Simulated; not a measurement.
# The substitutional impurity Se_C in SiC (F-43m) at charge −1

Aim: the structure, spin and electronic states of Se_C in SiC (F-43m) with charge −1. The model is a cell of 54 host atoms with 1 C taken out and 1 Se put in.

Method: plane-wave PAW DFT, r2SCAN; relaxation and single points of a defect supercell at fixed charge in a uniform background.

## Step 1: The starting structure

The cell holds 54 atoms: 27 Si, 26 C and 1 Se. Its edges and angles: a = 9.242 Å, b = 9.242 Å, c = 9.242 Å, α = 60.0°, β = 60.0°, γ = 60.0°. It derives from SiC (space group F-43m). Nearest the centre at fractional (0.417, 0.417, 0.417): Se28 at 0.00 Å, Si29 at 1.89 Å, Si33 at 1.89 Å, Si45 at 1.89 Å, Si27 at 1.89 Å, C46 at 3.08 Å, C34 at 3.08 Å, C16 at 3.08 Å. The cell carries charge −1.

As a file:

```xyz
54
Lattice="0.0000 6.5349 6.5349 6.5349 0.0000 6.5349 6.5349 6.5349 0.0000" Properties=species:S:1:pos:R:3 pbc="T T T"
Si    0.0000    0.0000    0.0000
C     1.0891    1.0891    1.0891
Si    2.1783    2.1783    0.0000
C     3.2674    3.2674    1.0891
Si    4.3566    4.3566    0.0000
C     5.4457    5.4457    1.0891
Si    2.1783    0.0000    2.1783
C     3.2674    1.0891    3.2674
Si    4.3566    2.1783    2.1783
C     5.4457    3.2674    3.2674
Si    6.5349    4.3566    2.1783
C     7.6240    5.4457    3.2674
Si    4.3566    0.0000    4.3566
C     5.4457    1.0891    5.4457
Si    6.5349    2.1783    4.3566
C     7.6240    3.2674    5.4457
Si    8.7132    4.3566    4.3566
C     9.8023    5.4457    5.4457
Si    0.0000    2.1783    2.1783
C     1.0891    3.2674    3.2674
Si    2.1783    4.3566    2.1783
C     3.2674    5.4457    3.2674
Si    4.3566    6.5349    2.1783
C     5.4457    7.6240    3.2674
Si    2.1783    2.1783    4.3566
C     3.2674    3.2674    5.4457
Si    4.3566    4.3566    4.3566
Se    5.4457    5.4457    5.4457
Si    6.5349    6.5349    4.3566
C     7.6240    7.6240    5.4457
Si    4.3566    2.1783    6.5349
C     5.4457    3.2674    7.6240
Si    6.5349    4.3566    6.5349
C     7.6240    5.4457    7.6240
Si    8.7132    6.5349    6.5349
C     9.8023    7.6240    7.6240
Si    0.0000    4.3566    4.3566
C     1.0891    5.4457    5.4457
Si    2.1783    6.5349    4.3566
C     3.2674    7.6240    5.4457
Si    4.3566    8.7132    4.3566
C     5.4457    9.8023    5.4457
Si    2.1783    4.3566    6.5349
C     3.2674    5.4457    7.6240
Si    4.3566    6.5349    6.5349
C     5.4457    7.6240    7.6240
Si    6.5349    8.7132    6.5349
C     7.6240    9.8023    7.6240
Si    4.3566    4.3566    8.7132
C     5.4457    5.4457    9.8023
Si    6.5349    6.5349    8.7132
C     7.6240    7.6240    9.8023
Si    8.7132    8.7132    8.7132
C     9.8023    9.8023    9.8023
```

Screening for the image-charge correction: ε∞ = 7.06, ε0 = 10.43, computed on the host (DFPT, PBEsol, on the r2SCAN cell), and a cell off the functional's own equilibrium shifts the ionic part.

The cell's shortest repeat is 9.2 Å.

The run is spin-polarised, with the moment locked to 1 μB.

## Step 2: Relaxation, r2SCAN

Each atom starts 0.05 Å or so off its site in a random direction: a symmetric start keeps its symmetry, and would miss off-centre moves and Jahn–Teller distortions. Forces are taken on a 2×2×2 shifted mesh. The cell holds 1 electron more than the neutral one, with a uniform background that keeps it neutral on the whole. The electron count is odd, so at least one spin is unpaired; this run locks the moment at 1 μB.

File qm1_M1.relax/input.yaml:

```yaml
crystal:
  lattice:
    - [0.0, 2.17829624, 2.17829624]
    - [2.17829624, 0.0, 2.17829624]
    - [2.17829624, 2.17829624, 0.0]
  atoms:
    - { symbol: Si, position: [0.0, 0.0, 0.0] }
    - { symbol: C, position: [0.25, 0.25, 0.25] }
  supercell: [3, 3, 3]
  defects: [{ substitution: { at: 27, symbol: Se } }]
total_charge: -1
basis:
  ecutwfc: 500
  xc_grid: 2
hamiltonian:
  xc: r2scan
  pseudopotentials: { kind: paw, paw: { folder: soft_1 } }
kpoints:
  mp_grid: { grid: [2, 2, 2], shift: [0.5, 0.5, 0.5] }
magnetization:
  spin_polarized: true
  initial_magnetization: 1
  spin_locking: { lock_magnetization: hard }
scf:
  occupations: { method: fixed }
  max_iter: 60
output:
  forces: true
  charged_corrections: { epsilon: 7.06, static_epsilon: 10.43 }
relax:
  f_tol: 0.02
  max_steps: 80
  random_displacement: { amplitude: 0.05, seed: 1523 }
checkpoint:
  write: "../qm1_M1.relax.run"
  compress: false
  write_wavefunctions: true
  write_every: 100000
```

Launch:

```sh
$ dft run input.yaml --threads 4 --pin off --max-ram 7536MiB --backend cpu --events-out ev --progress --plain --runs-dir out
```

Numbers of over 12 decimals in the logs are rounded to 6 here.

Log:

```text
[... repeated set-up lines and file paths are left out, and long positions are rounded to six places ...]
Warning: This run holds its total moment fixed (magnetization.spin_locking.lock_magnetization: hard) and mixes its density by anderson or broyden (scf.mixing.algorithm, typed or taken by auto). [...]
Engine: dft, aarch64-unknown-linux-gnu
Pseudopotentials: kind: paw
Pseudopotential: Si, paw, valence charge 4, recommended cutoff 500 eV (meta_gga), soft_1/Si.paw
Pseudopotential: C, paw, valence charge 4, recommended cutoff 500 eV (meta_gga), soft_1/C.paw
Pseudopotential: Se, paw, valence charge 16, recommended cutoff 500 eV (meta_gga), soft_1/Se.paw
Functional definition: r2SCAN
  parameter k0 = 0.174
  parameter k1 = 0.065
  parameter a1 = 4.9479
  exchange = r2scan_x(k0 = k0, k1 = k1, a1 = a1)
  correlation = r2scan_c
Crystal: 54 atoms, lattice volume = 558.142 Å³
Basis set: ecut = 500 eV, 14163 PW (Γ), exchange–correlation on 144×144×144 points (8 copies of the dense FFT grid, shifted against one another)
Bands: 169, of which v1, the nominal top of the filled ones, is band 115 counted from 1 (114 counted from 0)
Symmetry: 1 space group operations
k-points: 4 of 8 (time reversal used)
Non-local potential: Si, projectors of the file, l = 0: 2, l = 1: 2, l = 2: 1
Non-local potential: C, projectors of the file, l = 0: 2, l = 1: 2, l = 2: 1
Non-local potential: Se, projectors of the file, l = 0: 2, l = 1: 2, l = 2: 3, l = 3: 1
PAW form: soft (Blöchl's): semilocal exchange-correlation on the pseudo side does not see the compensation charge
PAW frozen core: Si, regenerated for the run's functional (the file was generated under x = pbe(κ = 0.804, μ = 0.219515), c = pbe(β = 0.066725))
PAW frozen core: C, regenerated for the run's functional (the file was generated under x = pbe(κ = 0.804, μ = 0.219515), c = pbe(β = 0.066725))
PAW frozen core: Se, regenerated for the run's functional (the file was generated under x = pbe(κ = 0.804, μ = 0.219515), c = pbe(β = 0.066725))
PAW one-centre angular grid: Si, 302 points (default); XC on 160 Gauss nodes
PAW one-centre angular grid: C, 302 points (default); XC on 219 of its mesh's 2255 points in the sphere
PAW one-centre angular grid: Se, 590 points (default); XC on 160 Gauss nodes
Initial density: superposition of atomic densities (chi_scale 0.1, normalization cell)
Starting moments: Σ|m| = 1 μB on 54 of 54 sites
Initial wavefunctions: pseudopotential atomic-orbital guess
Functional: x = r2scan, c = r2scan; τ floored in thin density (d = 2e-4 eV/Å³)
SCF iter   1: F=—  HF=-29299.135818 eV  |F-HF|=—  |Δ(HF+E_count)|=         —  Δρ=7.07e-2 (↑6.97e-2 ↓7.07e-2)  dr2=1.40e2  dr2_τ=3.64e0  dr2_m=7.21e-3  M=1.000 μB ∫|m|=1.000 μB  β_m=1.20  ethr=3.10e-3  ⟨swp⟩=5.0  Hψ=4662  notcnv=0  defer=406
preconditioner: auto → Resta (q_TF=auto, 2.352 Å⁻¹)  ε∞=3.9  [insulator: Δε(μ)=0.052 eV  Ē_g=13.735 eV  n_scr=112 (ndim 8)  ℏωp=23.3 eV  f_vac=0.000  ε∞_Penn≈3.9]
spin=Collinear: Resta preconditioning applied to the charge; magnetization (m = ρ↑ − ρ↓) channel mixes plain (no charge-response kernel on spin).
SCF iter   2: F=—  HF=-29272.332467 eV  |F-HF|=—  |Δ(HF+E_count)|=    2.68e1  Δρ=4.10e-2 (↑4.10e-2 ↓4.10e-2)  dr2=4.54e1  dr2_τ=1.86e-1  dr2_m=1.71e-3  M=1.000 μB ∫|m|=1.036 μB  β_m=1.20  ethr=3.10e-3  ⟨swp⟩=3.0  Hψ=2336  notcnv=0  defer=415  κ⁻¹=1.0e0(r=1)
SCF iter   3: F=—  HF=-29263.648724 eV  |F-HF|=—  |Δ(HF+E_count)|=    8.68e0  Δρ=1.58e-2 (↑1.58e-2 ↓1.57e-2)  dr2=3.84e0  dr2_τ=1.70e-2  dr2_m=2.69e-4  M=1.000 μB ∫|m|=1.107 μB  β_m=1.20  ethr=3.10e-3  ⟨swp⟩=3.5  Hψ=2354  notcnv=0  defer=410  κ⁻¹=5.9e-2(r=2)
SCF iter   4: F=—  HF=-29263.964551 eV  |F-HF|=—  |Δ(HF+E_count)|=   3.16e-1  Δρ=1.04e-2 (↑1.04e-2 ↓1.04e-2)  dr2=1.43e0  dr2_τ=7.15e-3  dr2_m=1.61e-5  M=1.000 μB ∫|m|=1.120 μB  β_m=1.20  ethr=1.68e-3  ⟨swp⟩=2.9  Hψ=1866  notcnv=0  defer=412  κ⁻¹=3.8e-3(r=3)
SCF iter   5: F=—  HF=-29264.211036 eV  |F-HF|=—  |Δ(HF+E_count)|=   2.46e-1  Δρ=1.28e-3 (↑1.27e-3 ↓1.28e-3)  dr2=5.19e-2  dr2_τ=4.03e-4  dr2_m=1.86e-4  M=1.000 μB ∫|m|=1.110 μB  β_m=1.20  ethr=6.26e-4  ⟨swp⟩=4.4  Hψ=1838  notcnv=0  defer=416  κ⁻¹=6.9e-5(r=4)
SCF iter   6: F=—  HF=-29264.205466 eV  |F-HF|=—  |Δ(HF+E_count)|=   5.57e-3  Δρ=8.69e-4 (↑8.69e-4 ↓8.63e-4)  dr2=1.58e-2  dr2_τ=8.54e-5  dr2_m=9.65e-6  M=1.000 μB ∫|m|=1.104 μB  β_m=1.20  ethr=2.26e-5  ⟨swp⟩=4.0  Hψ=1911  notcnv=0  defer=420  κ⁻¹=6.9e-5(r=5)
SCF iter   7: F=—  HF=-29264.208145 eV  |F-HF|=—  |Δ(HF+E_count)|=   2.68e-3  Δρ=3.96e-4 (↑3.96e-4 ↓3.69e-4)  dr2=2.34e-3  dr2_τ=1.14e-5  dr2_m=1.72e-5  M=1.000 μB ∫|m|=1.101 μB  β_m=1.20  ethr=6.92e-6  ⟨swp⟩=3.9  Hψ=1912  notcnv=0  defer=420  κ⁻¹=4.8e-6(r=6)
SCF iter   8: F=—  HF=-29264.208368 eV  |F-HF|=—  |Δ(HF+E_count)|=   2.24e-4  Δρ=1.99e-4 (↑1.99e-4 ↓1.97e-4)  dr2=6.70e-4  dr2_τ=2.98e-6  dr2_m=5.62e-6  M=1.000 μB ∫|m|=1.104 μB  β_m=1.20  ethr=1.02e-6  ⟨swp⟩=2.0  Hψ=2284  notcnv=0  defer=420  κ⁻¹=2.4e-6(r=7)
SCF iter   9: F=—  HF=-29264.208600 eV  |F-HF|=—  |Δ(HF+E_count)|=   2.31e-4  Δρ=4.78e-5 (↑4.61e-5 ↓4.78e-5)  dr2=3.72e-5  dr2_τ=2.30e-7  dr2_m=1.34e-6  M=1.000 μB ∫|m|=1.105 μB  β_m=1.20  ethr=2.93e-7  ⟨swp⟩=2.0  Hψ=1885  notcnv=0  defer=419  κ⁻¹=3.1e-7(r=8)
SCF iter  10: F=—  HF=-29264.208609 eV  |F-HF|=—  |Δ(HF+E_count)|=   9.47e-6  Δρ=2.43e-5 (↑2.08e-5 ↓2.43e-5)  dr2=7.85e-6  dr2_τ=3.41e-8  dr2_m=1.19e-7  M=1.000 μB ∫|m|=1.104 μB  β_m=1.20  ethr=4.37e-9  ⟨swp⟩=5.0  Hψ=4750  notcnv=0  κ⁻¹=2.1e-7(r=8)
SCF iter  11: F=—  HF=-29264.208607 eV  |F-HF|=—  |Δ(HF+E_count)|=   2.36e-6  Δρ=1.12e-5 (↑1.12e-5 ↓1.05e-5)  dr2=1.66e-6  dr2_τ=9.52e-9  dr2_m=7.25e-8  M=1.000 μB ∫|m|=1.103 μB  β_m=1.20  ethr=3.43e-9  ⟨swp⟩=4.2  Hψ=3986  notcnv=0  κ⁻¹=4.6e-7(r=8)
SCF iter  12: F=-29264.208607 eV  HF=-29264.208607 eV  |F-HF|=6.89e-8  |Δ(HF+E_count)|=   1.88e-8  Δρ=5.07e-6 (↑5.01e-6 ↓5.07e-6)  dr2=3.81e-7  dr2_τ=2.58e-9  dr2_m=3.13e-9  M=1.000 μB ∫|m|=1.104 μB  ethr=7.24e-10  ⟨swp⟩=4.1  Hψ=3763  notcnv=0
SCF 1 converged in 12 iterations: F = -29264.208607 eV  dr2 = 3.81e-7
  greatest PAW one-centre occupation: 1.000 electrons in one spin orbital (limit 2), on the Se atom at site 27 (counted from 0), in its partial waves of l = 2
relax step   1: F+E_penalty+E_count = -29264.20860713 eV  Δ(F+E_penalty+E_count) = +0.000e0 eV  max|allowed force component| = 1.018e1 eV/Å  Δτ_max = 0.0000 Å  (12 SCF iters, dr2 threshold 1.00e-5 eV, accepted)
[... the SCF cycles and remarks between the steps are left out from here to the last step ...]
[...]
relax step  13: F+E_penalty+E_count = -29275.19757656 eV  Δ(F+E_penalty+E_count) = -2.885e-7 eV  max|allowed force component| = 2.080e-2 eV/Å  Δτ_max = 0.0000 Å  (5 SCF iters, accepted)
SCF iter   1: F=—  HF=-29275.197861 eV  |F-HF|=—  |Δ(HF+E_count)|=         —  Δρ=6.07e-5 (↑6.07e-5 ↓6.06e-5)  dr2=1.09e-4  dr2_τ=1.52e-5  dr2_m=7.69e-8  M=1.000 μB ∫|m|=1.076 μB  β_m=1.20  ethr=1.98e-7  ⟨swp⟩=5.0  Hψ=2676  notcnv=0  defer=420
SCF iter   2: F=—  HF=-29275.197861 eV  |F-HF|=—  |Δ(HF+E_count)|=   4.23e-7  Δρ=4.28e-5 (↑4.27e-5 ↓4.28e-5)  dr2=4.63e-5  dr2_τ=4.71e-8  dr2_m=5.49e-9  M=1.000 μB ∫|m|=1.076 μB  β_m=1.20  ethr=4.75e-8  ⟨swp⟩=2.2  Hψ=2025  notcnv=0  defer=420  κ⁻¹=1.0e0(r=1)
SCF iter   3: F=—  HF=-29275.197628 eV  |F-HF|=—  |Δ(HF+E_count)|=   2.33e-4  Δρ=1.99e-5 (↑1.99e-5 ↓1.99e-5)  dr2=8.59e-6  dr2_τ=1.66e-8  dr2_m=1.09e-9  M=1.000 μB ∫|m|=1.076 μB  β_m=1.20  ethr=2.02e-8  ⟨swp⟩=2.6  Hψ=1567  notcnv=0  defer=402  κ⁻¹=1.7e-1(r=2)
SCF iter   4: F=—  HF=-29275.197627 eV  |F-HF|=—  |Δ(HF+E_count)|=   1.04e-6  Δρ=7.70e-6 (↑7.63e-6 ↓7.70e-6)  dr2=1.57e-6  dr2_τ=3.47e-9  dr2_m=1.06e-9  M=1.000 μB ∫|m|=1.076 μB  β_m=1.20  ethr=3.75e-9  ⟨swp⟩=2.0  Hψ=1527  notcnv=0  defer=402  κ⁻¹=6.2e-3(r=3)
SCF iter   5: F=—  HF=-29275.197627 eV  |F-HF|=—  |Δ(HF+E_count)|=   1.54e-7  Δρ=2.75e-6 (↑2.65e-6 ↓2.75e-6)  dr2=1.20e-7  dr2_τ=4.52e-10  dr2_m=7.11e-10  M=1.000 μB ∫|m|=1.076 μB  β_m=1.20  ethr=6.86e-10  ⟨swp⟩=2.0  Hψ=1738  notcnv=0  defer=403  κ⁻¹=4.1e-4(r=4)
SCF iter   6: F=-29275.197628 eV  HF=-29275.197628 eV  |F-HF|=2.37e-9  |Δ(HF+E_count)|=   2.74e-8  Δρ=1.54e-6 (↑1.54e-6 ↓1.48e-6)  dr2=3.83e-8  dr2_τ=1.32e-10  dr2_m=2.23e-10  M=1.000 μB ∫|m|=1.076 μB  ethr=4.37e-11  ⟨swp⟩=4.0  Hψ=3502  notcnv=0
SCF 14 converged in 6 iterations: F = -29275.197628 eV  dr2 = 3.83e-8
relax step  14: F+E_penalty+E_count = -29275.19762751 eV  Δ(F+E_penalty+E_count) = -5.094e-5 eV  max|allowed force component| = 1.156e-2 eV/Å  Δτ_max = 0.0013 Å  (6 SCF iters, accepted)
NSCF: frozen V_eff on 4 k-points
the band table was solved once a step of the walk had ended and its energy, with any forces and stress, was formed, with the checks that follow a solve (7768 applications of the Hamiltonian). They found nothing against the state; [...]
iter 1 solved again at ethr=1.68e-11 eV; its pass at ethr=3.10e-3 eV (dr2=3.84e-8 eV) is discarded
SCF iter   1: F=—  HF=-29275.197628 eV  |F-HF|=—  |Δ(HF+E_count)|=         —  Δρ=1.54e-6 (↑1.54e-6 ↓1.49e-6)  dr2=3.84e-8  dr2_τ=1.32e-10  dr2_m=2.23e-10  M=1.000 μB ∫|m|=1.076 μB  β_m=1.20  ethr=1.68e-11  ⟨swp⟩=1.0  Hψ=3776  notcnv=0
SCF iter   2: F=-29275.197628 eV  HF=-29275.197628 eV  |F-HF|=3.41e-9  |Δ(HF+E_count)|=   2.85e-9  Δρ=1.12e-6 (↑1.09e-6 ↓1.12e-6)  dr2=2.08e-8  dr2_τ=6.79e-11  dr2_m=7.14e-12  M=1.000 μB ∫|m|=1.076 μB  ethr=1.68e-11  ⟨swp⟩=2.6  Hψ=2505  notcnv=0
SCF 15 converged in 2 iterations: F = -29275.197628 eV  dr2 = 2.08e-8
NSCF: frozen V_eff on 4 k-points
the band table was solved once a step of the walk had ended and its energy, with any forces and stress, was formed, with the checks that follow a solve (4968 applications of the Hamiltonian). They found nothing against the state; [...]
SCF converged after 2 iterations
Stability not checked: this state was not tested for a lower state beside it, because the mixer in use, unlike msr1, does not test its closes by its own steps (another_mixer; see scf.mixing.algorithm and scf.lower_state_search)
Magnetization: 1.0000 μB (115.0000 up, 114.0000 down)
Absolute magnetization: 1.0778 μB (∫|ρ↑−ρ↓|, with the PAW one-centre terms)
Spin contamination: 0.0343 ħ² per cell (⟨S²⟩ above its minimum at these occupations)
Per-site moments (μB) at R_I (Å): [(0.00137897, 0.776847), (3.099326998278976e-7, 0.776847), (0.0057498, 0.769865), [... 51 left out ...]
Free energy (F): -29275.197628 eV
Harris-Foulkes:  -29275.197628 eV  (|F-HF|=3.41e-9)
Internal energy: -29275.197628 eV  (E = F + TS)
E sigma→0 (E₀):  -29275.197628 eV
Fermi energy:    12.363539 (↑ 12.363539, ↓ 11.952274) eV
--- Per-component energies (eV) ---
  E_band       = 375.579957
  E_kinetic    = 3682.562313
  E_local      = -5538.233995  (includes V_loc(G=0)·N_el)
  E_nonlocal   = 816.469934
  E_hartree    = 2477.035268
  E_xc         = -2794.409271
  E_vxc        = -3245.626559  (∫ρ·V_xc dr)
  E_paw        = -18779.084691  (= ΣΔE_a)
  E_vpaw       = -445.281006  (= ΣTr[D̂ρ^β])
  E_aug_tail   = 0.000405  (compensation charges beyond the density's cutoff)
  E_vtau       = 151.618168  (kinetic-family band-sum trace: ∫τ·v_τ [+ j·A + Jᵃ·Aᵃ] dr)
  E_ewald      = -9135.065015
  E_core_change = -4.472575  (= ΣΔE_core)
  E_smearing   = -0.000000  (= −TS)
  E_closure    = -0.000000  (closes the sum)
  E_deformation_potential = -18.435839  (in the stress; not in F)
  Σ components = -29275.197628   (vs F -29275.197628, Δ=0.00e0)
--- Forces (eV/Å), atoms counted from 1 ---
  atom   1  Si    -0.00473975    -0.00081232    -0.00212355
  atom   2  C      0.00138734    -0.00026360     0.00275884
  [... 9 atoms left out ...]
  atom  12  C      0.00273149     0.00591463    -0.00081884
  [... 3 atoms left out ...]
  atom  16  C      0.00395667     0.00056573    -0.00033692
  [... 10 atoms left out ...]
  atom  27  Si     0.00039192     0.00296012    -0.00457306
  atom  28  Se     0.00787873     0.00068364    -0.00086480
  atom  29  Si    -0.00056274     0.00351208     0.00171592
  atom  30  C     -0.00077308    -0.00125399    -0.00476401
  [... 2 atoms left out ...]
  atom  33  Si     0.00273265     0.01146903    -0.00435659
  atom  34  C     -0.00048048     0.00166014    -0.00278706
  [... 10 atoms left out ...]
  atom  45  Si     0.00426339     0.00616412    -0.00482522
  atom  46  C      0.00014482    -0.00010324    -0.00183530
  [... 8 atoms left out ...]
  max |Σ_I F_I| component: 4.18e-3 eV/Å
--- Charged-cell corrections in eV (Makov–Payne, q = -1.000 e, ε = 10.430) ---
  F (periodic)     = -29275.197628  (uncorrected; the corrections below are reported, never added to it)
  E_corr1          = +0.242156  (monopole, q²α_M/2εL)
  F Makov-Payne    = -29274.955471  (F + E_corr1; no measured alignment; for a localised charge, not one spread in a band: unchecked)
  no potential alignment in this run, which stands beside a crystal: run the host's input off dft write-host-input, and read the two finished runs by dft place-levels (neither reads a slab, a wire or a sheet, whose cell leaves a vacuum)
--- Band table (eV; the first three rows and the last of 8) ---
  k-point 0 ↑: bands = ["-38.8125", "-38.8077", "-38.7840", "-38.7835", [... 161 left out ...] "18.5030", "18.5833", "18.5844", "18.6944"]
  k-point 1 ↑: bands = ["-38.8125", "-38.8077", "-38.7840", "-38.7835", [... 161 left out ...] "18.3243", "18.3571", "18.4232", "18.5577"]
  [... further k-points left out ...]
--- Relaxed structure (14 steps of the walk, 13 accepted, 0 SCFs on fresh bases) ---
  F+E_penalty+E_count = -29275.19762751 eV   max|allowed force component| = 1.156e-2 eV/Å
  atoms:
    - { symbol: Si, position: [0.000752, -0.001154, 0.000471] }
    - { symbol: C, position: [0.084412, 0.081791, 0.083442] }
    [... 9 atoms left out ...]
    - { symbol: C, position: [0.079987, 0.416352, 0.753868] }
    [... 3 atoms left out ...]
    - { symbol: C, position: [0.080017, 0.752246, 0.417950] }
    [... 10 atoms left out ...]
    - { symbol: Si, position: [0.311230, 0.309910, 0.311533] }
    - { symbol: Se, position: [0.417989, 0.411251, 0.412873] }
    - { symbol: Si, position: [0.320184, 0.319188, 0.708906] }
    - { symbol: C, position: [0.417477, 0.416132, 0.754634] }
    [... 2 atoms left out ...]
    - { symbol: Si, position: [0.320178, 0.707315, 0.320785] }
    - { symbol: C, position: [0.417459, 0.753038, 0.417726] }
    [... 10 atoms left out ...]
    - { symbol: Si, position: [0.718572, 0.315609, 0.317220] }
    - { symbol: C, position: [0.753940, 0.416915, 0.418532] }
    [... 8 atoms left out ...]
```

The job ended after 14 min (4 threads of Arm Neoverse V1, shared host; peak memory 3.4 GiB).

The steps of the relaxation:

```
step  energy less that of the first step (eV)  largest force component (eV/Å)
   1                                   0.0000                         10.1780
   2                                  -7.8883                          4.0151
   3                                 -10.7794                          0.7405
   4                                 -10.9202                          0.5080
   5                                 -10.9679                          0.1175
   6                                 -10.9730                          0.0798
   7                                 -10.9768                          0.1021
   8                                 -10.9814                          0.1125
   9                                 -10.9625                          0.2711
  10                                 -10.9875                          0.1067
  11                                 -10.9880                          0.1467
  12                                 -10.9890                          0.0210
  13                                 -10.9890                          0.0208
  14                                 -10.9890                          0.0116
```

Relaxation step 9 was tried and not accepted.

The atoms that moved most (Å, from the sites as typed, ahead of the random displacement, the mean shift of all atoms taken out):

```
atom      dx      dy      dz  length
Si27  -0.291  -0.294  -0.294   0.508
Si45  -0.217   0.227   0.227   0.387
Si33   0.188  -0.175   0.183   0.315
Si29   0.188   0.183  -0.175   0.315
Se28  -0.056  -0.023  -0.023   0.065
 C22  -0.027   0.041  -0.029   0.057
 C10   0.040  -0.029  -0.029   0.057
 C26  -0.027  -0.029   0.042   0.057
```

The largest force component ends at 0.0116 eV/Å, within the tolerance of 0.02 eV/Å. The energy fell by 10.99 eV, counted from the randomly displaced start.

Neighbours of Se28 at the end:

```
atom  distance (Å)
Si29         2.235
Si33         2.235
Si45         2.269
Si27         2.335
 C26         3.065
 C22         3.065
 C10         3.090
 C44         3.093
 C40         3.093
 C32         3.110
 C24         3.111
 C16         3.138
 C12         3.138
```

(Part 1 of 2 ends here.)

[Logs are printed without paths, hosts, clocks, repeated set-up lines and the standing remarks that a program may print on its own settings, such as how far it seeks lower states.]

[Hosts, paths, dates, database ids (printed as entryN), source tags and the programs' standing remarks are cut or masked in the printed files.]

[A defect's name tells the site on which it was built; relaxed atoms can leave that site.]

[For some hosts the program warned that the k-mesh of the response run may be too coarse for force constants and the static dielectric constant; such warnings are not shown here.]
